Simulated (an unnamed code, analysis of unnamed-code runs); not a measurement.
# V_O (F centre) in Li2O (Fm-3m), charge +1, part 2 of 2

Aim: the structure, spin and electronic states of V_O (F centre) in Li2O (Fm-3m) with charge +1. The model is a cell of 96 host atoms with 1 O taken out.

unnamed code; plane-wave PAW DFT, PBE; relaxation and single points of a defect supercell at fixed charge in a uniform background.

So far: The starting structure; Relaxing the atoms, PBE.

## 3. Single point

Level of this step: plane-wave PAW DFT, PBE; single point of a charged defect supercell on the structure relaxed with PBE (unnamed code).

This run also reports how far each state near the gap is spread, and the spin density at the nuclei.

qp1_M1.point/input.yaml

```yaml
crystal:
  checkpoint: "../qp1_M1.relax_smeared.run"
  host: checkpoint
total_charge: 1
basis:
  ecutwfc: 420
  xc_grid: 2
hamiltonian:
  xc: pbe
kpoints:
  mp_grid: { grid: [1, 1, 1] }
magnetization:
  spin_polarized: true
  initial_magnetization: 1
  spin_locking: { lock_magnetization: hard }
scf:
  occupations: { method: fermi_dirac, width: 0.01 }
  max_iter: 100
output:
  forces: true
  eigenvalues: true
  charged_corrections:
    epsilon: 2.92
    static_epsilon: 7.83
    defect_position: [0.5, 0.5, 0.5]
  eigenstates: { localisation: true }
  populations: true
  efg: {}
  band_densities: [{ bands: [v1, v1] }, { bands: [c1, c1] }]
  write_density: true
  write_potential: true
  volumetric_format: npy
checkpoint:
  read: "../qp1_M1.relax_smeared.run"
  write: "../qp1_M1.point.run"
  compress: false
  write_wavefunctions: false
  write_every: 100000
```

On the command line:

```sh
$ dft run input.yaml --threads 4 --pin off --max-ram 14131MiB --backend cpu --events-out ev --progress --plain --runs-dir out
```

Numbers of over 12 decimals in the logs are rounded to 6 here.

What it wrote:

```text
[...]
crystal.checkpoint: the structure is that of <dir>, a `relax` run, at its step 4: its result, under pbe at a charge of 1 e; 95 atoms read, 0 with a starting moment; crystal.structure_sha256 for this input is
[...]
Crystal: 95 atoms, lattice volume = 791.830 Å³
Basis set: ecut = 420 eV, 15515 PW (Γ), exchange–correlation on 128×128×128 points (8 copies of the dense FFT grid, shifted against one another)
Bands: 284, of which v1, the nominal top of the filled ones, is band 189 counted from 1 (188 counted from 0)
Symmetry: 1 space group operations
[...]
k-points: 1
[...]
Stability of the state it starts from, as read at its close in the collinear treatment: not read negative (Ritz values of 1 − χ₀K, real part plus size of imaginary part, from 1.1 to 1.4, by its mixing steps under no symmetry); [...]
Starting moments: Σ|m| = 1 μB on 95 of 95 sites; this step starts from the density that it was given
[...]
SCF iter   1: F=—  HF=-30789.474057 eV  |F-HF|=—  |Δ(HF+E_count)|=         —  Δρ=1.37e-6 (↑1.36e-6 ↓1.37e-6)  dr2=4.59e-8  dr2_m=1.46e-10  M=1.000 μB ∫|m|=1.028 μB  β_m=0.30  ethr=3.85e-11  ⟨swp⟩=4.0  Hψ=1322  notcnv=0
[...]
SCF iter   2: F=-30789.474057 eV  HF=-30789.474057 eV  |F-HF|=2.21e-9  |Δ(HF+E_count)|=   5.41e-9  Δρ=5.50e-7 (↑5.40e-7 ↓5.50e-7)  dr2=7.88e-9  dr2_m=8.67e-11  M=1.000 μB ∫|m|=1.028 μB  ethr=1.22e-11  ⟨swp⟩=5.5  Hψ=1966  notcnv=0
SCF 1 converged in 2 iterations: F = -30789.474057 eV  dr2 = 7.88e-9
[...]
SCF converged after 2 iterations
[...]
Magnetization: 1.0000 μB (189.0000 up, 188.0000 down)
Absolute magnetization: 1.0281 μB (∫|ρ↑−ρ↓|, with the PAW one-centre terms)
[...]
Per-site moments (μB) at R_I (Å): [(0.000308033, 0.825370), (0.000308165, 0.825332), (0.000307881, 0.825338), [... 92 left out ...]
Free energy (F): -30789.474057 eV
[...]
Internal energy: -30789.474057 eV  (E = F + TS)
E sigma→0 (E₀):  -30789.474057 eV
Fermi energy:    5.187892 (↑ 6.154086, ↓ 4.358349) eV
[...]
--- Forces (eV/Å), atoms counted from 1 ---
  atom   1  Li    -0.00020185    -0.00009629     0.00013249
  atom   2  Li    -0.00018909    -0.00022882    -0.00028510
  [... 1 atom left out ...]
  atom   4  Li     0.00069989     0.00027748     0.00055432
  [... 15 atoms left out ...]
  atom  20  Li     0.00043624     0.00020875    -0.00029707
  [... 10 atoms left out ...]
  atom  31  Li     0.00075740    -0.00084601     0.00079121
  [... 7 atoms left out ...]
  atom  39  Li     0.00031305    -0.00042562     0.00000944
  [... 7 atoms left out ...]
  atom  47  O      0.00010970     0.00007533    -0.00018084
  atom  48  O      0.00015873    -0.00007891     0.00019694
  [... 5 atoms left out ...]
  atom  54  Li    -0.00066930     0.00055663     0.00071609
  [... 7 atoms left out ...]
  atom  62  Li    -0.00062276     0.00058133    -0.00084586
  [... 10 atoms left out ...]
  atom  73  Li    -0.00023433    -0.00060042    -0.00015262
  [... 15 atoms left out ...]
  atom  89  Li    -0.00038063    -0.00038588    -0.00069502
  [... 6 atoms left out ...]
  max |Σ_I F_I| component: 1.83e-5 eV/Å
--- PAW observables at the nuclei: V_zz in 10²¹ V/m², potentials from the cell's mean, atoms counted from 1 ---
  [... 6 lines on atoms farther from the defect left out ...]
  atom   4  Li V_zz =    +0.323143   η = 0.0005   by run symmetry: allowed
            electrostatic potential = -166.742109 V   contact ρ = 94.745302 e/Å³   contact ρ_s (e/Å³): all electrons +0.071639, valence +0.067890
  [... 30 lines on atoms farther from the defect left out ...]
  atom  20  Li V_zz =    +0.323051   η = 0.0002   by run symmetry: allowed
[...]
atom  31  Li V_zz =    +0.323314   η = 0.0005   by run symmetry: allowed
[...]
atom  39  Li V_zz =    +0.322975   η = 0.0010   by run symmetry: allowed
[...]
atom  47  O  V_zz =    +0.239817   η = 0.5528   by run symmetry: allowed
[...]
atom  48  O  V_zz =    +0.238163   η = 0.5509   by run symmetry: allowed
[...]
atom  54  Li V_zz =    +0.323257   η = 0.0002   by run symmetry: allowed
[...]
atom  62  Li V_zz =    +0.323253   η = 0.0005   by run symmetry: allowed
[...]
atom  73  Li V_zz =    +0.322967   η = 0.0008   by run symmetry: allowed
[...]
atom  89  Li V_zz =    +0.323194   η = 0.0011   by run symmetry: allowed
[...]
--- Charged-cell corrections in eV (Makov–Payne, q = +1.000 e, ε = 2.920 of the electrons, 7.830 with the ions) ---
[...]
E_corr1          = +0.756194  (monopole, q²α_M/2εL)
  F Makov-Payne    = n/a  (the rows are of the electrons' constant alone; dft place-levels tells what screens the charge)
[...]
--- Band table (eV) ---
[...]
--- Löwdin populations: 95 sites ---
  site symbol       q [e]    m [muB]
     0     Li      2.2720     0.0002
     1     Li      2.2720     0.0002
  [... 1 atom left out ...]
     3     Li      2.3144     0.0701
  [... 15 atoms left out ...]
    19     Li      2.3144     0.0701
  [... 10 atoms left out ...]
    30     Li      2.3143     0.0699
  [... 7 atoms left out ...]
    38     Li      2.3145     0.0701
  [... 7 atoms left out ...]
    46      O      7.2835     0.0136
    47      O      7.2835     0.0136
  [... 5 atoms left out ...]
    53     Li      2.3143     0.0700
  [... 7 atoms left out ...]
    61     Li      2.3144     0.0700
  [... 10 atoms left out ...]
    72     Li      2.3145     0.0702
  [... 15 atoms left out ...]
    88     Li      2.3144     0.0700
  [... 6 atoms left out ...]
  spilling = 0.014586 (of n_electrons = 377.000000)
--- Band densities, each state counted as filled ---
  window                                       electrons  max residual (eV)  cut levels
  bands: [v1, v1]                    1.000000 + 1.000000             1.2e-4           0
  bands: [c1, c1]                    1.000000 + 1.000000             2.0e-5           0
```

Elapsed: 20 s, on 4 threads of Arm Neoverse V1, shared host; peak memory 1.4 GiB.

States next to the filling edge at the first k-point, on the run's own zero (eigenstates.tsv). The participation number counts the atoms that a state is spread over, of 95; bands count from 0.

```tsv
spin	band	energy (eV)	occupation	participation	largest share on	share
down	182	2.452	1.00	13.5	O9	0.20
down	183	2.453	1.00	12.3	O9	0.20
down	184	2.453	1.00	13.6	O9	0.20
down	185	2.797	1.00	37.1	O57	0.04
down	186	2.797	1.00	37.3	O33	0.04
down	187	2.797	1.00	37.1	O21	0.04
down	188	5.909	0.00	14.7	Li4	0.09
down	189	7.868	0.00	84.0	Li31	0.02
down	190	7.894	0.00	85.8	Li6	0.01
down	191	7.894	0.00	85.8	Li8	0.01
down	192	8.406	0.00	72.0	O9	0.03
up	183	2.452	1.00	12.3	O9	0.20
up	184	2.452	1.00	13.6	O9	0.20
up	185	2.792	1.00	36.9	O57	0.04
up	186	2.792	1.00	37.2	O33	0.04
up	187	2.792	1.00	37.0	O21	0.04
up	188	4.467	1.00	14.2	Li4	0.09
up	189	7.845	0.00	84.4	Li31	0.02
up	190	7.861	0.00	86.1	Li6	0.01
up	191	7.861	0.00	86.1	Li8	0.01
up	192	8.306	0.00	22.2	Li31	0.12
up	193	8.306	0.00	23.1	Li4	0.09
```

Under PBE at the zone centre alone, the highest filled state is spin up, spread over 14 of 95 atoms, and the lowest empty one, 1.44 eV above it, is spin down, spread over 15 of 95 atoms.

Valence electrons by atom (Löwdin), nearest atoms first, with the excess over far atoms of the same element, which can also hold differences between inequivalent host sites (the log counts sites from 0):

```tsv
atom	distance from the centre (Å)	electrons	excess
Li39	2.17	2.314	0.043
Li31	2.18	2.314	0.042
Li20	2.18	2.314	0.043
Li4	2.18	2.314	0.043
Li73	2.18	2.314	0.043
Li89	2.18	2.314	0.042
Li62	2.18	2.314	0.042
Li54	2.18	2.314	0.042
```

The atoms' spheres hold 0.20 of the 1 μB, none over 0.02 μB.

Isotropic hyperfine couplings from the contact spin densities (Fermi contact term with core polarisation, no dipolar part), the largest:

```tsv
atom	isotope	distance from the centre (Å)	contact spin density (e/Å³)	A (MHz)
Li39	7Li	2.17	0.0718	18.5
Li73	7Li	2.18	0.0718	18.5
Li20	7Li	2.18	0.0717	18.5
Li4	7Li	2.18	0.0716	18.4
Li89	7Li	2.18	0.0716	18.4
Li62	7Li	2.18	0.0716	18.4
Li54	7Li	2.18	0.0716	18.4
Li31	7Li	2.18	0.0715	18.4
O35	17O	3.25	0.0561	-5.0
O47	17O	3.25	0.0561	-5.0
```

Spin density in the ac plane at fractional y = 0.500, through the centre, with atoms of O within 0.45 Å of it.

Ten even steps from '_' (-0.001 e/Å³) to '@' (0.068 e/Å³), each cell a mean:
```
____________________________________________________
____________________________________________________
____________________________________________________
____________________________________________________
________________________________________..__________
____________....____________________......__________
____________..--________....________..--____________
____________________....::::::..____________________
__________________..::--======--..__________________
________________..::==**####**++--..________________
________________..--++##%%@@%%##==::..______________
______________..::==**%%@@@@@@##++--..______________
________________::==**%%@@@@@@##++--..______________
________________..--++##%%%%##**==::..______________
__________________..--++++**++==::..________________
____________________..::------::..__________________
____________....______........________..____________
____________..--____________________..::____________
__________....__________________________..__________
____________________________________________________
____________________________________________________
____________________________________________________
____________________________________________________
____________________________________________________
```
Columns run along a (9.3 Å), rows up along c (9.3 Å). Atoms in or near the plane, at fractional coordinates: O at (0.00, 0.00), O at (0.25, 0.25), O at (0.00, 0.50), O at (0.25, 0.75), O at (0.50, 0.00), O at (0.75, 0.25), O at (0.75, 0.75).

Valence density in the ac plane at fractional y = 0.500, through the centre, with atoms of O within 0.45 Å of it. It is the smooth field of the valence electrons, not physical close to the nuclei.

Ten steps, logarithmic in the rise over the least value, from '_' (0.0 e/Å³) to '@' (6.7 e/Å³), each cell a mean:
```
@@%%++::..________..--**%%@@%%++::..________..--**%%
**++--..__________..::==****++--..__________..::==**
--::::......::::......::----::........::::......::--
........::======--::..............::======--::......
______::==**%%##++--..__________::==**%%##++--..____
______::++%%@@@@##==..__________::++%%@@@@##==..____
______::==##@@@@**--..__________::++##@@@@**--..____
______..--++****==::..__________..--++****==::..____
::........::----::..____________..::------::......::
++==::............__________________..........::--==
%%##==::__________________..________________..--++##
@@%%++::..______________......______________..--**@@
@@%%++::..______________......______________..--**%%
**++--..____________________________________..::==**
--::::......::::....______________....::::......::--
........::==++==--::..__________..::==++==--::......
______::==**%%##**--..__________::==**%%##++--..____
______::++%%@@@@##==..________..::++%%@@@@##==..____
______::==##@@%%**--..__________::++##@@%%**--..____
______..--++****==::..__________..--++****==::..____
::........::----::......::::........::----::......::
====::..............::--======::..........__..::--==
%%**==::__________..--++##%%##==::__________..--++##
@@%%++::..________..--##@@@@%%++::..________..==##@@
```
Columns run along a (9.3 Å), rows up along c (9.3 Å). Atoms in or near the plane, at fractional coordinates: O at (0.00, 0.00), O at (0.25, 0.25), O at (0.00, 0.50), O at (0.25, 0.75), O at (0.50, 0.00), O at (0.75, 0.25), O at (0.75, 0.75).

Electrostatic potential energy in the ac plane at fractional y = 0.500, through the centre, with atoms of O within 0.45 Å of it. With pseudopotentials it is smooth inside the atoms' cores, unlike the true potential.

Values in eV, 13 rows by 16 columns, each cell a mean:
```
-20   3   6   7   7   6   6 -12 -19   3   6   7   7   6   6 -12
  7   6   5   7   7   5   5   7   7   5   5   7   7   6   5   7
  7   6   6 -12 -20   2   6   7   7   6   6 -13 -20   3   6   7
  7   7   6 -20 -29   0   7   7   7   7   6 -21 -28   1   7   7
  7   5   5   6   5   6   5   6   6   5   6   6   5   6   5   6
-11   5   6   7   7   6   6   7   7   6   6   7   7   6   6  -5
-33  -1   7   7   7   6   7   8   8   7   6   7   7   7   6 -25
 -1   6   5   7   7   6   5   7   7   6   5   7   7   6   5   2
  7   5   6   2  -2   6   6   6   6   6   6   1  -2   6   5   6
  7   7   6 -25 -33  -2   7   7   7   7   6 -26 -33  -1   7   7
  7   6   6  -3  -9   5   6   7   7   6   6  -4  -9   5   6   7
  5   6   5   7   7   5   5   6   5   6   5   7   7   5   5   6
-29   1   7   7   7   7   6 -21 -29   0   7   7   7   7   6 -21
```
Columns run along a (9.3 Å; values clipped at the 3rd and 97th percentile), rows up along c (9.3 Å). Atoms in or near the plane, at fractional coordinates: O at (0.00, 0.00), O at (0.25, 0.25), O at (0.00, 0.50), O at (0.25, 0.75), O at (0.50, 0.00), O at (0.75, 0.25), O at (0.75, 0.75).

From the caveats of place-levels on the PBE run of this state at the zone centre alone, each cut to its opening words:

- charge +1 (1 μB): its only k-point is the zone centre, where a defect's energies can be off by tenths of an eV or more

## 4. Outcome

```yaml
charge: +1
total_moment: 1.00 μB, locked in the input
energy_gained_in_the_first_finished_relaxation_of_this_state_as_set_up: 1.58 eV, from the randomly displaced start
largest_displacement_from_the_ideal_sites: 0.18 Å
atoms_nearest_to_the_centre: Li 2.17, Li 2.18, Li 2.18, Li 2.18, Li 2.18, Li 2.18, Li 2.18, Li 2.18 Å
highest_filled_state_at_the_first_k_point: spin up, spread over 14 of 95 atoms
lowest_empty_state_at_the_first_k_point: 1.44 eV above it, spin down, spread over 15 of 95 atoms
largest_contact_hyperfine_coupling: 18.5 MHz (7Li, Li39)
```

In words: At charge +1 the cell relaxes by 1.58 eV from its start (a figure that depends in part on that start) in its first finished relaxation; after the last one (PBE) atoms stand up to 0.18 Å from the ideal sites; at the first k-point the highest filled state is spread over 14 of 95 atoms and the lowest empty one lies 1.44 eV above it. place-levels (PBE) holds charge +1 at 1 μB. The energy fell by 1.583 eV from the randomly displaced start; against the sites as typed, Li31 ends farthest off, by 0.18 Å, once the mean shift is taken out. Against a neutral run at the same places, place-levels reads the difference in charge as narrow (1.15 Å where it is widest against the cell, wide from 1.60 Å); the carrier so read can be that of either run. What this leaves open: sampling at the zone centre alone can move energies of charged and open-shell states by tenths of an eV or more in cells of this size; PBE makes the gap too small and tends to spread out bound carriers.

[Logs are printed without paths, hosts, clocks, repeated set-up lines and the standing remarks that a program may print on its own settings, such as how far it seeks lower states.]

[Hosts, paths, dates, database ids (printed as entryN), source tags and the programs' standing remarks are cut or masked in the printed files.]

[A defect's name tells the site on which it was built; relaxed atoms can leave that site.]

[For some hosts the program warned that the k-mesh of the response run may be too coarse for force constants and the static dielectric constant; such warnings are not shown here.]
